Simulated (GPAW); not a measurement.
# Angle-resolved view of the (100) face of fcc Sr (6-atom slab), part 3 of 4

Aim: the bands that angle-resolved photoemission would see on the (100) face of fcc Sr (6-atom slab), and the vacuum level.

GPAW 26.7.0; DFT, PBEsol, PAW datasets of GPAW, plane waves, scalar-relativistic.

So far, gap on the k-mesh (eV): step 2 (the crystal that the slab is cut from) 0.0506.

## (4) Bands by layer

The main run: bands along the zone's path, each state's share in the top and middle regions, the DOS and the planar potential.

run.py reads:

```python
import json
import numpy as np
from ase import Atoms
from ase.parallel import paropen
from gpaw import GPAW, PW, FermiDirac, Mixer, MixerDif, setup_paths

setup_paths.insert(0, '.')
atoms = Atoms(['Sr', 'Sr', 'Sr', 'Sr', 'Sr', 'Sr'],
              cell=[[4.302533, 0.0, 0.0], [-4.302533, 4.302533, 0.0], [0.0, 0.0, 28.21175]],
              scaled_positions=[[1.0, 1.0, 0.758148], [1.0, 0.5, 0.657215], [1.0, 1.0, 0.55392], [1.0, 0.5, 0.44608], [1.0, 1.0, 0.342753], [1.0, 0.5, 0.241891]],
              pbc=(True, True, True))
params = dict(mode=PW(420),
              xc='PBEsol',
              kpts={'size': (12, 12, 1), 'gamma': True},
              occupations=FermiDirac(0.05),
              nbands=-18,
              maxiter=200,
              txt='gs.txt',
              mixer=Mixer(0.05, 8, 80))
atoms.calc = calc = GPAW(**params)
atoms.get_potential_energy()
ef = calc.get_fermi_level()
nk, ns = len(calc.get_ibz_k_points()), calc.get_number_of_spins()
out = dict(free=atoms.get_potential_energy(force_consistent=True), ef=ef, nel=calc.get_number_of_electrons(), cell=atoms.cell[:], frac=atoms.get_scaled_positions(wrap=False),
           eig=[[calc.get_eigenvalues(k, s) for k in range(nk)] for s in range(ns)], forces=atoms.get_forces(apply_constraint=False))
out['v'] = calc.get_electrostatic_potential().mean(axis=(0, 1))
out['site_potential'] = calc.get_atomic_electrostatic_potentials()
dos = calc.dos(shift_fermi_level=False)
e = ef + np.arange(-30, 12, 0.05)
out['e'], out['dos'] = e - ef, dos.raw_dos(e, width=0.15)
kpts = [[0.5, 0.0, 0.0], [0.458333, 0.0, 0.0], [0.416667, 0.0, 0.0], [0.375, 0.0, 0.0], ..., [0.027778, 0.027778, 0.0]]  # list cut here
bands = calc.fixed_density(kpts=kpts, symmetry='off', txt='bands.txt', convergence={'bands': -4})
out['band_e'] = [[bands.get_eigenvalues(k, s) for k in range(len(kpts))] for s in range(ns)]
bands.write('bands.gpw', mode='all')
with paropen('out.json', 'w') as f:
    json.dump(out, f, default=lambda a: a.tolist())
```

The run is started by

```bash
gpaw-setup -f PBEsol Sr > setup.log
OMP_NUM_THREADS=1 mpirun -n 4 gpaw python run.py > run.log
```

Numbers of over 12 decimals in the logs are rounded to 6 here.

What it wrote:

```text
__  _  _
 | _ |_)|_||  |
 |__||  | ||/\| - 26.7.0

units:  Angstrom and eV
cores:  4
OpenMP: True

Versions:

Paths:

Git-hashes:

OMP_NUM_THREADS: 1

Environment variables:
  GPAW_CPUPY:          False
  GPAW_DEBUG:          False
  GPAW_MPI_BACKEND:    cgpaw
  GPAW_MPI_OPTIONS:    None
  GPAW_NO_C_EXTENSION: False
  GPAW_NO_GPU_MPI:     False
  GPAW_TRACE:          False
  GPAW_USE_GPUS:       False

Input parameters:
  mode=PW(ecut=420.0),
  kpts=MonkhorstPack(size=(12, 12, 1), gamma=True),
  maxiter=200,
  mixer=Pulay(name='pulay', nmaxold=8, beta=0.05, weight=80, sigma=0.015, g_ss=None),
  nbands=-18,
  occupations=Occupations(name='fermi-dirac', width=0.05, fixmagmom=False),
  xc=XC(name='PBEsol')

Diagonalizing LCAO Hamiltonian
Converting LCAO to pw mode

         Sr

            Sr

         Sr

            Sr

         Sr

            Sr

Atoms  # Å, Bohr magnetons
|   | symbol |        x |        y |         z |    initial magnetic moments |
|---|--------|----------|----------|-----------|-----------------------------|
| 0 |     Sr | 0.000000 | 4.302533 | 21.388682 | ( 0.0000,  0.0000,  0.0000) |
| 1 |     Sr | 2.151267 | 2.151267 | 18.541185 | ( 0.0000,  0.0000,  0.0000) |
| 2 |     Sr | 0.000000 | 4.302533 | 15.627053 | ( 0.0000,  0.0000,  0.0000) |
| 3 |     Sr | 2.151267 | 2.151267 | 12.584697 | ( 0.0000,  0.0000,  0.0000) |
| 4 |     Sr | 0.000000 | 4.302533 |  9.669662 | ( 0.0000,  0.0000,  0.0000) |
| 5 |     Sr | 2.151267 | 2.151267 |  6.824168 | ( 0.0000,  0.0000,  0.0000) |

Unit cell  # Å
| periodic |         x |        y |         z |   lengths |     angles |
|----------|-----------|----------|-----------|-----------|------------|
|      yes |  4.302533 | 0.000000 |  0.000000 |  4.302533 |  90.000000 |
|      yes | -4.302533 | 4.302533 |  0.000000 |  6.084701 |  90.000000 |
|      yes |  0.000000 | 0.000000 | 28.211750 | 28.211750 | 135.000000 |

Number of symmetries: 4
Symmetry operations  # r_c * U_cc + t_c -> r_c
|   | kind |            matrix            |
|---|------|------------------------------|
| 0 |  σ   |  1, 1, 0,  0,-1, 0,  0, 0, 1 |
| 1 |  E   |  1, 0, 0,  0, 1, 0,  0, 0, 1 |
| 2 |  C2  | -1, 0, 0,  0,-1, 0,  0, 0, 1 |
| 3 |  σ   | -1,-1, 0,  0, 1, 0,  0, 0, 1 |

BZ-sampling:
  Number of BZ points: 144
  Number of IBZ points: 43

  Monkhorst-Pack size: [12, 12, 1]
  Monkhorst-Pack shift: [0.041667, 0.041667, 0.0]

K-points  # in reciprocal-cell coordinates
|     |                                coordinates |     weight |
|-----|--------------------------------------------|------------|
|   0 | ( -0.00000000,  -0.00000000,   0.00000000) | 0.00694444 |
|   1 | (  0.08333333,  -0.16666667,   0.00000000) | 0.01388889 |
|   2 | (  0.08333333,  -0.08333333,   0.00000000) | 0.02777778 |
|   3 | (  0.08333333,  -0.00000000,   0.00000000) | 0.01388889 |
|   4 | (  0.16666667,  -0.33333333,   0.00000000) | 0.01388889 |
|   5 | (  0.16666667,  -0.25000000,   0.00000000) | 0.02777778 |
|   6 | (  0.16666667,  -0.16666667,   0.00000000) | 0.02777778 |
|   7 | (  0.16666667,  -0.08333333,   0.00000000) | 0.02777778 |
|   8 | (  0.16666667,  -0.00000000,   0.00000000) | 0.01388889 |
|   9 | (  0.25000000,  -0.41666667,   0.00000000) | 0.02777778 |
| ... |                                            |            |
|  42 | (  0.50000000,   0.50000000,   0.00000000) | 0.01388889 |

Plane wave coefficients: 10270
Cutoff: 420.0 eV

Spin-components: 1 (collinear spins)
Bands:           48
Projectors:      30
Spin-degeneracy: 2
Datatype:        complex128

  Storage: CPU
  Wave functions: 334_962_432 bytes (83_740_608 per core)
  Projectors: 139_567_680 bytes (34_891_920 per core)

Parallelization:
  kpt:    4
  domain: 1
  band:   1

Density:
  Valence electrons: 60.0
  Components: 1
  Grid points: [ 30  30 135]
  Charge: 0.0  # |e|

Potential:
  Grid points: [ 30  30 135]

species:
  Sr:
    name:    Strontium
    Z:       38.0
    valence: 10
    core:    28
    charge:  0.0  # [|e|]
    compensation charges:
      type: gauss
      rc: 0.40  # [Å]
      lmax: 2
    cutoffs:
      filter: 2.39  # [Å]
      core: 1.85  # [Å]
    projectors
    | kind |    occ | energy [eV] | rcut [Å] |
    |------|--------|-------------|----------|
    |   4s |  2.000 |     -40.857 |    1.291 |
    |   5s |  2.000 |      -3.535 |    1.291 |
    |   4p |  6.000 |     -22.811 |    1.291 |
    |    p |        |       4.401 |    1.291 |
    |    d |        |       0.000 |    1.254 |

    Using partial waves for Sr as LCAO basis

Reference energy: -518667.513870  # eV

eigensolver:
  PPCG
  Converge bands: occupied
  niter=2

density mixing:
  Pulay-Mixer
  Linear mixing parameters: 0.05
  Old densities: 8
  Fourier metric: weight=80, sigma=0.015

occupation numbers:
  Fermi-Dirac:
    width: 0.0500  # eV

poisson solver:
  ecut: 3360.0  # eV

xc functional:
  name: PBEsol with 2 nearest neighbor stencil

Initialization done in: 3.798 s

convergence criteria:
- Maximum [total energy] change in last 3 cyles: 0.0005 eV / valence electron
- Maximum integral of absolute [dens]ity change: 0.0001 electrons / valence electron
- Maximum integral of absolute [eigenst]ate change: 4e-08 eV^2 / valence electron
maximum number of iterations: 200

SCF iterations
|iter     |     time |      energy | eigst |  dens |
|---------|----------|-------------|-------|-------|
|iter:   1|       0s |   -8.002035 | +0.67 |       |
|iter:   2|       8s |  -10.165773 | -0.74 | -1.50 |
|iter:   3|      16s |  -10.658769 | -1.52 | -1.49 |
|iter:   4|      24s |  -10.749703 | -2.24 | -1.43 |
|iter:   5|      32s |  -10.720954 | -2.94 | -1.42 |
|iter:   6|      41s |  -10.749461c| -3.33 | -1.44 |
|iter:   7|      49s |  -10.917576 | -2.92 | -1.44 |
|iter:   8|      57s |  -11.247487 | -3.29 | -1.43 |
|iter:   9|      66s |  -10.488744 | -2.76 | -1.36 |
|iter:  10|      74s |  -10.456303 | -4.10 | -1.55 |
|iter:  11|      83s |  -10.270387 | -2.93 | -1.58 |
|iter:  12|      91s |  -10.274430 | -4.13 | -1.86 |
|iter:  13|      98s |  -10.302528 | -3.68 | -1.91 |
|iter:  14|     106s |  -10.307100 | -3.98 | -2.06 |
|iter:  15|     113s |  -10.289098c| -4.17 | -2.08 |
|iter:  16|     120s |  -10.288020c| -4.52 | -2.34 |
|iter:  17|     127s |  -10.287900c| -5.47 | -2.52 |
|iter:  18|     134s |  -10.288676c| -4.95 | -2.61 |
|iter:  19|     142s |  -10.288471c| -5.95 | -2.69 |
|iter:  20|     150s |  -10.288515c| -6.00 | -2.81 |
|iter:  21|     158s |  -10.288463c| -5.71 | -2.91 |
|iter:  22|     166s |  -10.288535c| -6.07 | -3.03 |
|iter:  23|     173s |  -10.288612c| -6.24 | -3.16 |
|iter:  24|     180s |  -10.288617c| -6.73 | -3.33 |
|iter:  25|     188s |  -10.288622c| -6.88 | -3.43 |
|iter:  26|     195s |  -10.288624c| -7.95c| -4.10c|

Converged in 26 steps
SCF loop duration: 202.958 s (7.806 s/step)
Energy contributions relative to reference atoms: (reference = -518667.513870)

Energy contributions:
  Kinetic:          -9.409066
  Coulomb:          18.086494
  Zero:             -0.910327
  External:          0.000000
  Xc:              -18.022703
  Entropy:          -0.066046
  Spinorbit:         0.000000
  ----------------------------
  Free energy:     -10.321648
  Extrapolated:    -10.288624

dipole moment: (-50.794438, -50.794397, -0.000258)  # |e|*Ang

Fermi level: 1.355
Eigenvalues  # (at kpt = [-0.000, -0.000, 0.000])
| band index |      eig [eV] | occ [0-2] |
|------------|---------------|-----------|
|          0 |       -35.668 |     2.000 |
|        ... |               |           |
|         22 |       -16.997 |     2.000 |
|         23 |       -16.997 |     2.000 |
|         24 |        -2.219 |     2.000 |
|         25 |        -1.925 |     2.000 |
|         26 |        -1.384 |     2.000 |
|         27 |        -0.708 |     2.000 |
|         28 |         0.028 |     2.000 |
|         29 |         0.564 |     2.000 |
|         30 |         1.683 |     0.003 |
|         31 |         1.801 |     0.000 |
|         32 |         1.828 |     0.000 |
|         33 |         1.843 |     0.000 |
|         34 |         2.148 |     0.000 |
|         35 |         2.602 |     0.000 |
|         36 |         2.652 |     0.000 |
|         37 |         3.168 |     0.000 |
|        ... |               |           |
|         47 |         4.055 |     0.000 |

No gap
No difference between direct/indirect transitions

Forces  # eV/Ang
|        x |        y |        z |
|----------|----------|----------|
|  0.00000 | -0.00000 | -0.00090 |  # Sr   0
|  0.00000 |  0.00000 | -0.02758 |  # Sr   1
|  0.00000 |  0.00000 | -0.08474 |  # Sr   2
|  0.00000 | -0.00000 |  0.08469 |  # Sr   3
| -0.00000 | -0.00000 |  0.02799 |  # Sr   4
|  0.00000 |  0.00000 |  0.00189 |  # Sr   5

Force computation time: 0.450  # s
```

It took 7.3 min on 4 MPI ranks of Intel Xeon Platinum 8488C (Sapphire Rapids), shared host.

This step gave:

| Quantity | Value |
| --- | --- |
| Fermi energy | 1.355 eV |
| work function, upper face | 2.533 eV |
| work function, lower face | 2.533 eV |
| DOS at the Fermi level | 8.143 states/eV/cell |

A(k,E), total over k along the path and E. Zero: Fermi level.

Ten even steps from '_' (0.0 eV⁻¹) to '@' (9.5 eV⁻¹), each cell a mean:
```
++====++++====--======++++++****++====++**++====--======++++
--==++++++====--==============******####**++====--==========
%%%%@@@@%%**++====++++========++%%@@**++******======++++====
@@@@%%**++====++++======++++++++**##****++++==++++++====++++
****++--::..........----------==++++++====--::........------
++==--::::..........::--....::==----++++--::..........::::..
..::::::..............::====++::::::--==::..............::==
____::::..............::==++==::::::..::::..............::==
______::..............::::....::....____::::............::..
______..::..........::::________________..::..........::..__
________..::........::____________________..::........::____
__________..::::::::________________________..::::::::______
____________......____________________________......________
____________________________________________________________
____________________________________________________________
____________________________________________________________
____________________________________________________________
____________________________________________________________
____________________________________________________________
____________________________________________________________
____________________________________________________________
____________________________________________________________
```
Columns: k along the path (Å⁻¹) from 0 to 4.13 (not evenly spaced); rows upwards: E (eV) from -7.7 to 1.82.

A(k,E), top over k along the path and E. Zero: Fermi level.

Ten even steps from '0' (0.00 eV⁻¹) to '9' (2.18 eV⁻¹), each cell a mean:
```
987764322345666667666642223556
245433322334444665776432223344
457776555664444467555665556644
666544566544555556554445665445
543221111123333333433211111233
332111100112112322342111011121
012111111112444222222111111124
001111111112332211112111111123
000111111112100100001111111111
000011111111000000000111111110
000001111110000000000011111100
000001111100000000000011111000
000000010000000000000000100000
000000000000000000000000000000
000000000000000000000000000000
000000000000000000000000000000
000000000000000000000000000000
000000000000000000000000000000
000000000000000000000000000000
000000000000000000000000000000
000000000000000000000000000000
000000000000000000000000000000
```
Columns: k along the path (Å⁻¹) from 0 to 4.13 (not evenly spaced); rows upwards: E (eV) from -7.7 to 1.82.

A(k,E), middle over k along the path and E. Zero: Fermi level.

Values in eV⁻¹, 12 rows by 16 columns, each cell a mean:
```
0.32 0.53 0.79 0.76 0.70 0.71 0.51 0.60 0.75 0.59 0.79 0.77 0.76 0.70 0.71 0.51
1.61 1.44 0.96 0.58 0.53 0.65 0.70 0.71 1.02 1.28 0.90 0.82 0.58 0.53 0.65 0.70
0.88 0.69 0.38 0.22 0.20 0.43 0.52 0.49 0.70 0.77 0.72 0.49 0.23 0.20 0.43 0.52
0.38 0.40 0.24 0.30 0.30 0.26 0.54 0.67 0.47 0.50 0.61 0.25 0.30 0.30 0.26 0.54
0.06 0.26 0.28 0.17 0.18 0.24 0.42 0.41 0.33 0.22 0.23 0.30 0.17 0.18 0.24 0.42
0.03 0.06 0.29 0.29 0.28 0.31 0.12 0.05 0.06 0.04 0.05 0.28 0.29 0.28 0.31 0.12
0.01 0.02 0.10 0.28 0.28 0.16 0.03 0.02 0.02 0.02 0.02 0.08 0.27 0.28 0.16 0.03
0.01 0.01 0.02 0.06 0.07 0.03 0.01 0.01 0.01 0.01 0.01 0.02 0.05 0.07 0.03 0.01
0.01 0.01 0.01 0.02 0.02 0.01 0.01 0.01 0.01 0.01 0.01 0.01 0.02 0.02 0.01 0.01
0.01 0.01 0.01 0.01 0.01 0.01 0.01 0.01 0.01 0.01 0.01 0.01 0.01 0.01 0.01 0.01
0.00 0.00 0.00 0.01 0.01 0.01 0.00 0.00 0.00 0.00 0.00 0.00 0.01 0.01 0.01 0.00
0.00 0.00 0.00 0.00 0.00 0.00 0.00 0.00 0.00 0.00 0.00 0.00 0.00 0.00 0.00 0.00
```
Columns: k along the path (Å⁻¹) from 0 to 4.13 (not evenly spaced); rows upwards: E (eV) from -7.7 to 1.82.

Peaks of A(k,E) at the labelled points: for each region the eleven nearest the zero at most, each over 6 % of that point's highest, and the highest may be left out; weight and spread sum the levels within three half widths or 0.3 eV, so near peaks share levels. Peaks of the spectral function, the first 40 of 78 rows:

| point | weight on | E (eV) | A (1/eV) | weight near the peak | rms spread of levels (eV) |
| --- | --- | --- | --- | --- | --- |
| (½,0) | total | -0.34 | 6.168 | 6 | 0.239 |
| (½,0) | total | 0.44 | 11.44 | 12 | 0.275 |
| (½,0) | total | 1.78 | 6.908 | 4 | 0 |
| (½,0) | top | -0.3 | 1.079 | 1.028 | 0.221 |
| (½,0) | top | 0.02 | 1.26 | 1.946 | 0.364 |
| (½,0) | top | 0.42 | 1.703 | 1.565 | 0.242 |
| (½,0) | top | 1.78 | 3.166 | 1.956 | 0 |
| (½,0) | middle | -0.56 | 0.854 | 0.842 | 0.286 |
| (½,0) | middle | 0.06 | 1.055 | 1.477 | 0.232 |
| (½,0) | middle | 0.52 | 1.98 | 2.287 | 0.303 |
| (½,0) | middle | 0.84 | 1.68 | 1.902 | 0.203 |
| Γ | total | -3.52 | 2.325 | 2 | 0.147 |
| Γ | total | -3.3 | 2.419 | 3 | 0.346 |
| Γ | total | -2.74 | 2.102 | 2 | 0.271 |
| Γ | total | -2.06 | 2.021 | 1 | 0 |
| Γ | total | -1.32 | 2.108 | 2 | 0.268 |
| Γ | total | -0.8 | 2.132 | 2 | 0.268 |
| Γ | total | 0.46 | 6.678 | 5 | 0.155 |
| Γ | total | 1.28 | 4.37 | 4 | 0.361 |
| Γ | top | -3.28 | 0.44 | 0.544 | 0.325 |
| Γ | top | -2.74 | 0.509 | 0.465 | 0.269 |
| Γ | top | -2.06 | 0.467 | 0.239 | 0 |
| Γ | top | -1.32 | 0.392 | 0.282 | 0.252 |
| Γ | top | -0.8 | 0.268 | 0.282 | 0.252 |
| Γ | top | 0.48 | 2.02 | 1.459 | 0.132 |
| Γ | top | 1.24 | 0.666 | 0.651 | 0.39 |
| Γ | top | 1.86 | 0.687 | 0.993 | 0.317 |
| Γ | middle | -3.56 | 0.443 | 0.269 | 0.071 |
| Γ | middle | -2.74 | 0.462 | 0.275 | 0.13 |
| Γ | middle | -2.06 | 0.2 | 0.078 | 0 |
| Γ | middle | -1.32 | 0.32 | 0.362 | 0.264 |
| Γ | middle | -0.8 | 0.405 | 0.362 | 0.264 |
| Γ | middle | 0.38 | 0.467 | 0.484 | 0.222 |
| Γ | middle | 0.8 | 0.631 | 0.902 | 0.378 |
| Γ | middle | 1.28 | 0.839 | 0.892 | 0.369 |
| Γ | middle | 1.86 | 0.768 | 1.307 | 0.409 |
| (0,½) | total | -1.26 | 7.485 | 6 | 0.125 |
| (0,½) | total | 0.28 | 5.844 | 6 | 0.246 |
| (0,½) | total | 0.68 | 5.058 | 8 | 0.41 |
| (0,½) | total | 1.18 | 4.7 | 6 | 0.43 |

The planar mean, electrostatic potential oscillates, so the rows of the table below give means over windows of 2.93 Å about each position, cut where the curve ends. Its maxima inside the range that stand out by 2 % of the span (Å: eV): 8.3: 0.408, 11.1: 0.519, 14.1: 0.831, 17.1: 0.517, 20.0: 0.413. Its minima: 6.8: -10.7, 9.7: -10.2, 12.5: -10.3, 15.7: -10.3, 18.5: -10.2, 21.4: -10.7.

From the Fermi level. Planar mean, electrostatic potential against z; means over each step:

| z (Å) | planar mean, electrostatic potential (eV) |
| --- | --- |
| 1.47 | 2.53 |
| 4.40 | 1.81 |
| 7.33 | -3.83 |
| 10.26 | -3.52 |
| 13.19 | -3.44 |
| 16.12 | -3.57 |
| 19.05 | -3.58 |
| 21.98 | -3.45 |
| 24.91 | 2.42 |
| 27.84 | 2.53 |

The DOS has structure finer than the step of the table below, so its rows give means over 0.5 eV, whole bins alone (the curve runs from -20.5 to 1.8 eV). Peaks (eV: height): -19.00: 41.1, -18.50: 67.1, 0.70: 17.4.

The DOS by E, zero at the Fermi level; means over each step:

| E (eV) | DOS (states/eV/cell) |
| --- | --- |
| -20.0 | 0 |
| -19.5 | 0.949 |
| -19.0 | 24.0 |
| -18.5 | 43.7 |
| -18.0 | 3.36 |
| -17.5 | 0 |
| -17.0 | 0 |
| -16.5 | 0 |
| -16.0 | 0 |
| -15.5 | 0 |
| -15.0 | 0 |
| -14.5 | 0 |
| -14.0 | 0 |
| -13.5 | 0 |
| -13.0 | 0 |
| -12.5 | 0 |
| -12.0 | 0 |
| -11.5 | 0 |
| -11.0 | 0 |
| -10.5 | 0 |
| -10.0 | 0 |
| -9.5 | 0 |
| -9.0 | 0 |
| -8.5 | 0 |
| -8.0 | 0 |
| -7.5 | 0 |
| -7.0 | 0 |
| -6.5 | 0 |
| -6.0 | 0 |
| -5.5 | 0 |
| -5.0 | 0 |
| -4.5 | 0 |
| -4.0 | 0.00515 |
| -3.5 | 0.475 |
| -3.0 | 1.30 |
| -2.5 | 2.02 |
| -2.0 | 2.76 |
| -1.5 | 3.65 |
| -1.0 | 5.25 |
| -0.5 | 5.68 |
| 0.0 | 8.00 |
| 0.5 | 15.4 |
| 1.0 | 11.9 |
| 1.5 | 10.9 |

Electrostatic potential energy averaged over the atom's compensation charge by atom:

| atom | electrostatic potential energy averaged over the atom's compensation charge (eV) |
| --- | --- |
| Sr1 | -98.8 |
| Sr2 | -98.1 |
| Sr3 | -98.3 |
| Sr4 | -98.3 |
| Sr5 | -98.1 |
| Sr6 | -98.8 |

[end of part 3 of 4]

[Logs are printed without paths, hosts, clocks, repeated set-up lines and the standing remarks that a program may print on its own settings, such as how far it seeks lower states.]

[Hosts, paths, dates, database ids (printed as entryN), source tags and the programs' standing remarks are cut or masked in the printed files.]

[Maps of the electrostatic potential energy from the unnamed code leave out the sawtooth potential of an applied field or a dipole correction, so their vacuum need not be flat; work functions include it.]
